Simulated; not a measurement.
## GdIn3: parallel and opposed starts

Aim: find out whether GdIn3 carries moments, and which collinear order costs least.

Program: an electronic-structure code. Level of theory: PBEsol with U = 6 eV on Gd f; plane-wave spin-polarised DFT, collinear, default PAW files, self-consistent single point. Results are calculated unless marked as measured.

### 1. The starting structure

It takes space group Pm-3m (No. 221, cubic). Conventional cell: a = 4.639 Å, b = 4.639 Å, c = 4.639 Å, α = 90.00°, β = 90.00°, γ = 90.00°. Nearest to Gd lie 12 In at 3.28 Å. Nearest to In lie 4 Gd at 3.28 Å and 8 In at 3.28 Å. Farther neighbours are not listed.

### 2. Start 1: ferro +

A self-consistent run from these starting moments shows which magnetic state they lead to.

All moments start parallel, the simplest order.

input.yaml

```yaml
crystal:
  lattice:
    - [4.63934027, 0.0, 0.0]
    - [0.0, 4.63934027, 0.0]
    - [0.0, 0.0, 4.63934027]
  atoms:
    - { symbol: Gd, position: [0.0, 0.0, 0.0], spin: 7.0 }
    - { symbol: In, position: [0.5, 0.0, 0.5] }
    - { symbol: In, position: [0.0, 0.5, 0.5] }
    - { symbol: In, position: [0.5, 0.5, 0.0] }
magnetization:
  spin_polarized: true
kpoints:
  mp_grid: { grid: [8, 8, 8] }
hamiltonian:
  xc: pbesol
  hubbard:
    sites: [{ species: Gd, l: f, u_eff: 6.0 }]
    projectors: ortho-atomic
scf:
  occupations: { method: fermi_dirac, width: 0.1 }
  lower_state_search: "off"
checkpoint:
  write: ground.run
  compress: false
  write_wavefunctions: false
  write_every: 100000
output:
  write_density: true
  write_potential: true
  elf: true
  volumetric_format: npy
```

On the command line:

```
> dft run input.yaml --threads 4 --pin off --max-ram 8192MiB --backend cpu --events-out ev --progress --plain --runs-dir out
```

Numbers of over 12 decimals in the logs are rounded to 6 here.

What it wrote:

```text
Engine: dft, aarch64-unknown-linux-gnu
Pseudopotentials: kind: paw
Pseudopotential: Gd, paw, valence charge 18, recommended cutoff 420 eV (normal), Gd.paw
Pseudopotential: In, paw, valence charge 13, recommended cutoff 420 eV (normal), In.paw
Functional definition: PBEsol
  exchange = pbesol_x
  correlation = pbesol_c
Crystal: 4 atoms, lattice volume = 99.855 Å³
Basis set: ecut = 420 eV, 1935 PW (Γ)
Bands: 39, of which v1, the nominal top of the filled ones, is band 29 counted from 1 (28 counted from 0)
Symmetry: 48 space group operations
Space group: Pm-3m (ITA 221), of the structure as read, at distance tolerance 4.6e-5 Å
Magnetic group: BNS 221.92 (UNI 1594), of the structure as read, at distance tolerance 4.6e-5 Å
k-points: 35 of 512
Non-local potential: Gd, projectors of the file, l = 0: 3, l = 1: 2, l = 2: 2, l = 3: 3
Non-local potential: In, projectors of the file, l = 0: 2, l = 1: 2, l = 2: 2, l = 3: 2
PAW form: soft (Blöchl's): semilocal exchange-correlation on the pseudo side does not see the compensation charge
PAW frozen core: Gd, regenerated for the run's functional, and the local potential with it (the file was generated under x = pbe(κ = 0.804, μ = 0.219515), c = pbe(β = 0.066725))
PAW frozen core: In, regenerated for the run's functional, and the local potential with it (the file was generated under x = pbe(κ = 0.804, μ = 0.219515), c = pbe(β = 0.066725))
PAW one-centre angular grid: Gd, 590 points (default); XC on 64 Gauss nodes
PAW one-centre angular grid: In, 590 points (default); XC on 64 Gauss nodes
Initial density: superposition of atomic densities (chi_scale 0.1, normalization cell, long waves kept (reshape's long-wave potential 0.00 eV rms))
Starting moments: Σ|m| = 7 μB on 1 of 4 sites
Initial wavefunctions: pseudopotential atomic-orbital guess
Functional: x = pbesol(κ = 0.804, μ = 0.123457), c = pbesol(β = 0.046)
SCF iter   1: F=—  HF=-25804.121590 eV  |F-HF|=—  |Δ(HF+E_count)|=         —  Δρ=1.71e-1 (↑1.40e-1 ↓1.71e-1)  dr2=3.23e0  dr2_m=2.18e1  M=7.493 μB ∫|m|=7.762 μB  β_m=1.00  ethr=3.10e-3  ⟨swp⟩=6.4  Hψ=10483  notcnv=0
preconditioner: auto → Kerker (q_TF=auto, 2.485 Å⁻¹)  [metal: Δε(μ)=0.053 eV  Ē_g=13.532 eV  σ=0.100 eV  W_gap=0.13  n_scr=26 (ndim 8)  ℏωp=27.6 eV  f_vac=0.000  D(μ)=1.52/eV (n_scr^D=6)]
spin=Collinear: Kerker preconditioning applied to the charge; magnetization (m = ρ↑ − ρ↓) channel mixes plain (no charge-response kernel on spin).
SCF iter   2: F=—  HF=-25799.833479 eV  |F-HF|=—  |Δ(HF+E_count)|=    4.29e0  Δρ=2.49e-2 (↑1.24e-2 ↓2.49e-2)  dr2=1.69e0  dr2_m=1.09e-1  M=7.272 μB ∫|m|=7.526 μB  β_m=0.30  ethr=3.10e-3  ⟨swp⟩=2.1  Hψ=6011  notcnv=0  defer=24
SCF iter   3: F=—  HF=-25803.220651 eV  |F-HF|=—  |Δ(HF+E_count)|=    3.39e0  Δρ=1.36e-2 (↑1.36e-2 ↓1.21e-2)  dr2=1.35e-1  dr2_m=1.17e-1  M=7.228 μB ∫|m|=7.439 μB  β_m=0.30  ethr=2.96e-3  ⟨swp⟩=2.7  Hψ=5687  notcnv=0  defer=24
SCF iter   4: F=—  HF=-25804.654991 eV  |F-HF|=—  |Δ(HF+E_count)|=    1.43e0  Δρ=7.40e-3 (↑7.40e-3 ↓7.19e-3)  dr2=2.13e-2  dr2_m=4.54e-2  M=7.208 μB ∫|m|=7.399 μB  β_m=0.30  ethr=2.37e-4  ⟨swp⟩=2.9  Hψ=6026  notcnv=0  defer=21
SCF iter   5: F=—  HF=-25805.343807 eV  |F-HF|=—  |Δ(HF+E_count)|=   6.89e-1  Δρ=6.00e-3 (↑6.00e-3 ↓4.17e-3)  dr2=6.34e-3  dr2_m=2.27e-2  M=7.196 μB ∫|m|=7.377 μB  β_m=0.30  ethr=3.74e-5  ⟨swp⟩=2.0  Hψ=5232  notcnv=0  defer=21
SCF iter   6: F=—  HF=-25805.680527 eV  |F-HF|=—  |Δ(HF+E_count)|=   3.37e-1  Δρ=4.31e-3 (↑4.31e-3 ↓2.68e-3)  dr2=2.89e-3  dr2_m=1.06e-2  M=7.189 μB ∫|m|=7.363 μB  β_m=0.30  ethr=1.11e-5  ⟨swp⟩=2.0  Hψ=5010  notcnv=0  defer=21
SCF iter   7: F=—  HF=-25805.847018 eV  |F-HF|=—  |Δ(HF+E_count)|=   1.66e-1  Δρ=2.36e-3 (↑1.96e-3 ↓2.36e-3)  dr2=1.73e-4  dr2_m=4.23e-3  M=7.184 μB ∫|m|=7.352 μB  β_m=0.30  ethr=5.08e-6  ⟨swp⟩=2.0  Hψ=5165  notcnv=0  defer=21
SCF iter   8: F=—  HF=-25805.930028 eV  |F-HF|=—  |Δ(HF+E_count)|=   8.30e-2  Δρ=1.53e-3 (↑1.53e-3 ↓1.52e-3)  dr2=1.03e-4  dr2_m=2.11e-3  M=7.179 μB ∫|m|=7.343 μB  β_m=0.30  ethr=3.03e-7  ⟨swp⟩=2.1  Hψ=5074  notcnv=0  defer=21
SCF iter   9: F=—  HF=-25805.971468 eV  |F-HF|=—  |Δ(HF+E_count)|=   4.14e-2  Δρ=1.16e-3 (↑7.84e-4 ↓1.16e-3)  dr2=2.70e-4  dr2_m=8.06e-4  M=7.175 μB ∫|m|=7.335 μB  β_m=0.30  ethr=1.80e-7  ⟨swp⟩=2.1  Hψ=5162  notcnv=0  defer=21
Mixer restart at iter 9: flushing history
spin-set hold released at iteration 9 (site moments contracting): the magnetisation degrees of freedom join the quasi-Newton model from the next iteration; the mixer history was flushed
SCF iter  10: F=—  HF=-25805.991787 eV  |F-HF|=—  |Δ(HF+E_count)|=   2.03e-2  Δρ=7.65e-4 (↑6.11e-4 ↓7.65e-4)  dr2=3.83e-5  dr2_m=4.25e-4  M=7.172 μB ∫|m|=7.330 μB  β_m=0.65  ethr=1.80e-7  ⟨swp⟩=2.0  Hψ=4919  notcnv=0  defer=21
SCF iter  11: F=—  HF=-25806.012652 eV  |F-HF|=—  |Δ(HF+E_count)|=   2.09e-2  Δρ=4.51e-4 (↑4.51e-4 ↓5.98e-5)  dr2=1.71e-4  dr2_m=5.63e-5  M=7.164 μB ∫|m|=7.314 μB  β_m=0.56  ethr=6.72e-8  ⟨swp⟩=3.0  Hψ=6961  notcnv=0  defer=21
SCF iter  12: F=—  HF=-25806.012496 eV  |F-HF|=—  |Δ(HF+E_count)|=   1.56e-4  Δρ=1.11e-4 (↑1.11e-4 ↓6.90e-5)  dr2=4.63e-6  dr2_m=7.26e-6  M=7.164 μB ∫|m|=7.314 μB  β_m=0.78  ethr=6.72e-8  ⟨swp⟩=2.2  Hψ=5138  notcnv=0  defer=21
SCF iter  13: F=—  HF=-25806.012502 eV  |F-HF|=—  |Δ(HF+E_count)|=   6.29e-6  Δρ=3.47e-5 (↑3.47e-5 ↓1.87e-5)  dr2=1.05e-6  dr2_m=5.79e-7  M=7.164 μB ∫|m|=7.313 μB  β_m=0.89  ethr=8.12e-9  ⟨swp⟩=2.0  Hψ=4724  notcnv=0  defer=21
iter 14 met the thresholds in force, and the SCF goes on: an eigenvalue changes by 1.45 meV, over its tolerance of 0.50 meV (output.eigenvalues, Limitations)
SCF iter  14: F=-25806.012503 eV  HF=-25806.012503 eV  |F-HF|=1.18e-8  |Δ(HF+E_count)|=   5.24e-7  Δρ=3.49e-6 (↑3.49e-6 ↓3.46e-6)  dr2=4.35e-8  dr2_m=6.71e-9  M=7.163 μB ∫|m|=7.312 μB  β_m=0.95  ethr=1.75e-10  ⟨swp⟩=4.3  Hψ=10443  notcnv=0
SCF iter  15: F=-25806.012503 eV  HF=-25806.012503 eV  |F-HF|=9.82e-10  |Δ(HF+E_count)|=   2.93e-8  Δρ=9.91e-7 (↑6.65e-7 ↓9.91e-7)  dr2=2.40e-9  dr2_m=2.04e-10  M=7.163 μB ∫|m|=7.312 μB  ethr=7.63e-11  ⟨swp⟩=1.0  Hψ=7766  notcnv=0
SCF 1 converged in 15 iterations: F = -25806.012503 eV  dr2 = 2.40e-9
  greatest PAW one-centre occupation: 0.998 electrons in one spin orbital (limit 2), on the Gd atom at site 0 (counted from 0), in its partial waves of l = 0
SCF converged after 15 iterations
an eigenvalue changed by more than its tolerance at an iteration that met the thresholds in force, so the SCF went on 1 time: the last check found none over its tolerance
Magnetization: 7.1633 μB (32.0817 up, 24.9183 down)
Absolute magnetization: 7.3099 μB (∫|ρ↑−ρ↓|, with the PAW one-centre terms)
Spin contamination: 0.0442 ħ² per cell (⟨S²⟩ above its minimum at these occupations)
Per-site moments (μB) at R_I (Å): [(7.130903, 1.353210), (-0.013941, 1.353210), (-0.013941, 1.353210), (-0.013941, 1.353210)]
Free energy (F): -25806.012503 eV
Harris-Foulkes:  -25806.012503 eV  (|F-HF|=9.82e-10)
Internal energy: -25805.960296 eV  (E = F + TS)
E sigma→0 (E₀):  -25805.986400 eV
Entropy (-TS):   -0.052207 eV (-13.052 meV/atom)
Fermi energy:    12.233679 eV
--- Per-component energies (eV) ---
  E_band       = -53.003412
  E_kinetic    = 1135.232427
  E_local      = -5041.977873  (includes V_loc(G=0)·N_el)
  E_nonlocal   = 1389.048327
  E_hartree    = 2023.270144
  E_xc         = -875.872866
  E_vxc        = -556.789815  (∫ρ·V_xc dr)
  E_hubbard    = 0.072082  (on-site DFT+U / exact-exchange correction)
  E_vhub       = -20.887094  (the Hubbard potential's part of the band-sum identity)
  E_paw        = -18592.107177  (= ΣΔE_a)
  E_vpaw       = -1004.169047  (= ΣTr[D̂ρ^β])
  E_aug_tail   = 0.000077  (compensation charges beyond the density's cutoff)
  E_ewald      = -5844.994317
  E_core_change = 1.368878  (= ΣΔE_core)
  E_smearing   = -0.052207  (= −TS)
  E_closure    = -0.000000  (closes the sum)
  Σ components = -25806.012503   (vs F -25806.012503, Δ=0.00e0)
--- Band table (eV; the first three rows and the last of 70) ---
  k-point 0 ↑: bands = [... 25 lower, 3.8732, 3.8775, 9.2549, 9.2549, 10.8123, 10.8123, 10.8123, 13.9802, ... 6 higher]
  k-point 1 ↑: bands = [... 25 lower, 3.8743, 3.8777, 8.5349, 9.3556, 10.8074, 10.8074, 11.3138, 13.8072, ... 6 higher]
  k-point 2 ↑: bands = [... 25 lower, 3.8780, 3.8783, 7.3262, 9.6594, 10.7709, 10.7709, 12.0966, 13.0206, ... 6 higher]
  k-point 34 ↓: bands = [... 25 lower, 10.2252, 14.4918, 15.0561, 15.0561, 15.0561, 15.0991, 15.0991, 15.0991, ... 6 higher]
Occupation matrices written to <dir>
```

The job ended after 6.4 s (4 threads of Arm Neoverse V2, shared host; peak memory 0.59 GiB).

Site moment by atom:

| atom | site moment (μB) |
| --- | --- |
| Gd1 | 7.13 |
| In2 | -0.01 |
| In3 | -0.01 |
| In4 | -0.01 |

The run ends ferromagnetic, with moments up to 7.13 μB.

Spin density in the ac plane at fractional y = 0.000, with atoms of Gd and In within 0.2 Å of it.

Ten even steps from '_' (0 e/Å³) to '@' (13 e/Å³), each cell a mean:
```
##--____________________..++
..________________________..
____________________________
____________________________
____________________________
____________________________
____________________________
____________________________
____________________________
____________________________
____________________________
____________________________
==::______________________--
@@==____________________..##
```
Columns run along a (4.6 Å), rows up along c (4.6 Å). Atoms in or near the plane, at fractional coordinates: Gd at (0.00, 0.00), In at (0.50, 0.50).

Valence density in the ac plane at fractional y = 0.000, with atoms of Gd and In within 0.2 Å of it. It is the smooth field of the valence electrons, not physical close to the nuclei.

Ten even steps from '0' (0 e/Å³) to '9' (13 e/Å³), each cell a mean:
```
85100000000037
32000000000013
00000000000000
00000000000000
00000011000000
00000145200000
00000279510000
00000257410000
00000022100000
00000000000000
00000000000000
21000000000001
64100000000025
96200000000038
```
Columns run along a (4.6 Å), rows up along c (4.6 Å). Atoms in or near the plane, at fractional coordinates: Gd at (0.00, 0.00), In at (0.50, 0.50).

ELF in the ac plane at fractional y = 0.000, with atoms of Gd and In within 0.2 Å of it. It is the smooth field of the valence electrons, not physical close to the nuclei.

Ten even steps from '0' (0.00) to '9' (0.81), each cell a mean:
```
69941133211698
99721244321489
76312444432246
21123333333211
11243322333321
23433200133432
33433100023443
23433200023443
12343321233421
11133333333211
43213433342124
98521344421379
89831233311699
38941123212796
```
Columns run along a (4.6 Å), rows up along c (4.6 Å). Atoms in or near the plane, at fractional coordinates: Gd at (0.00, 0.00), In at (0.50, 0.50).

### 3. Run 2 (antiferro q=(1/2,1/2,1/2) +−)

Wavevectors q are in fractions of the reciprocal vectors of the first cell as typed.

Opposed moments come next; the k mesh has the same density, so that energies compare.

This order needs a doubled cell of 8 atoms.

input.yaml, the sections that differ from step 2:

```yaml
crystal:
  lattice:
    - [9.27868054, 0.0, 0.0]
    - [4.63934027, 4.63934027, 0.0]
    - [4.63934027, 0.0, 4.63934027]
  atoms:
    - { symbol: Gd, position: [0.0, 0.0, 0.0], spin: 7.0 }
    - { symbol: Gd, position: [0.5, 0.0, 0.0], spin: -7.0 }
    - { symbol: In, position: [0.0, 0.0, 0.5] }
    - { symbol: In, position: [0.5, 0.0, 0.5] }
    - { symbol: In, position: [0.5, 0.5, 0.5] }
    - { symbol: In, position: [0.0, 0.5, 0.5] }
    - { symbol: In, position: [0.0, 0.5, 0.0] }
    - { symbol: In, position: [0.5, 0.5, 0.0] }
kpoints:
  mp_grid: { grid: [4, 8, 8] }
# magnetization, hamiltonian, scf, checkpoint: as in step 2
# output: removed
```

What it wrote:

```text
[...]
Crystal: 8 atoms, lattice volume = 199.709 Å³
Basis set: ecut = 420 eV, 3839 PW (Γ)
Bands: 77, of which v1, the nominal top of the filled ones, is band 57 counted from 1 (56 counted from 0)
Symmetry: 48 space group operations
[...]
k-points: 19 of 256
[...]
Starting moments: Σ|m| = 14 μB on 2 of 8 sites
Starting magnetic order: antiferromagnet; a translation exchanges its spin sublattices: spin-degenerate at every k-point
[...]
SCF iter   1: F=—  HF=-51608.397299 eV  |F-HF|=—  |Δ(HF+E_count)|=         —  Δρ=1.56e-1 (↑1.56e-1 ↓1.56e-1)  dr2=6.61e0  dr2_m=4.37e1  M=0.000 μB ∫|m|=15.728 μB  β_m=1.00  ethr=3.10e-3  ⟨swp⟩=6.5  Hψ=5398  notcnv=0  defer=3
[...]
SCF iter  15: F=-51612.035047 eV  HF=-51612.035047 eV  |F-HF|=1.79e-9  |Δ(HF+E_count)|=   2.45e-7  Δρ=1.01e-6 (↑1.01e-6 ↓1.01e-6)  dr2=6.01e-9  dr2_m=7.01e-10  M=0.000 μB ∫|m|=14.684 μB  ethr=8.77e-11  ⟨swp⟩=3.0  Hψ=3619  notcnv=0
SCF 1 converged in 15 iterations: F = -51612.035047 eV  dr2 = 6.01e-9
[...]
SCF converged after 15 iterations
Magnetization: 0.0000 μB (57.0000 up, 57.0000 down)
Absolute magnetization: 14.6893 μB (∫|ρ↑−ρ↓|, with the PAW one-centre terms)
[...]
Per-site moments (μB) at R_I (Å): [(7.150413, 1.353210), (-7.150413, 1.353210), (6.029607967110327e-16, 1.353210), (-6.029607967110327e-16, 1.353210), (-2.0735698778123486e-17, 1.353210), (2.0735698778123486e-17, 1.353210), (5.546962964865382e-16, 1.353210), (-5.546962964865382e-16, 1.353210)]
Free energy (F): -51612.035047 eV
[...]
Internal energy: -51611.932296 eV  (E = F + TS)
E sigma→0 (E₀):  -51611.983672 eV
Entropy (-TS):   -0.102751 eV (-12.844 meV/atom)
Fermi energy:    12.232324 eV
[...]
Occupation matrices written to <dir>
```

Wall time 6.9 s (4 threads); peak memory 1 GiB.

Site moment by atom:

```
atom  site moment (μB)
 Gd1              7.15
 Gd2             -7.15
 In3              0.00
 In4              0.00
 In5              0.00
 In6              0.00
 In7              0.00
 In8              0.00
```

The run ends antiferromagnetic, with moments up to 7.15 μB, 1.26 meV an atom below the first run in free energy.

(Continued in part 2 of 2.)

[Logs and program files are shortened in this print: banners, set-up blocks, solver, clock and traceback lines can be left out without a mark of their own.]

[Logs are printed without paths, hosts, clocks, repeated set-up lines and the standing remarks that a program may print on its own settings, such as how far it seeks lower states.]

[Hosts, paths, dates, database ids (printed as entryN), source tags and the programs' standing remarks are cut or masked in the printed files.]

[Where a cell is said to come from a database of computed structures, the database is the Materials Project.]
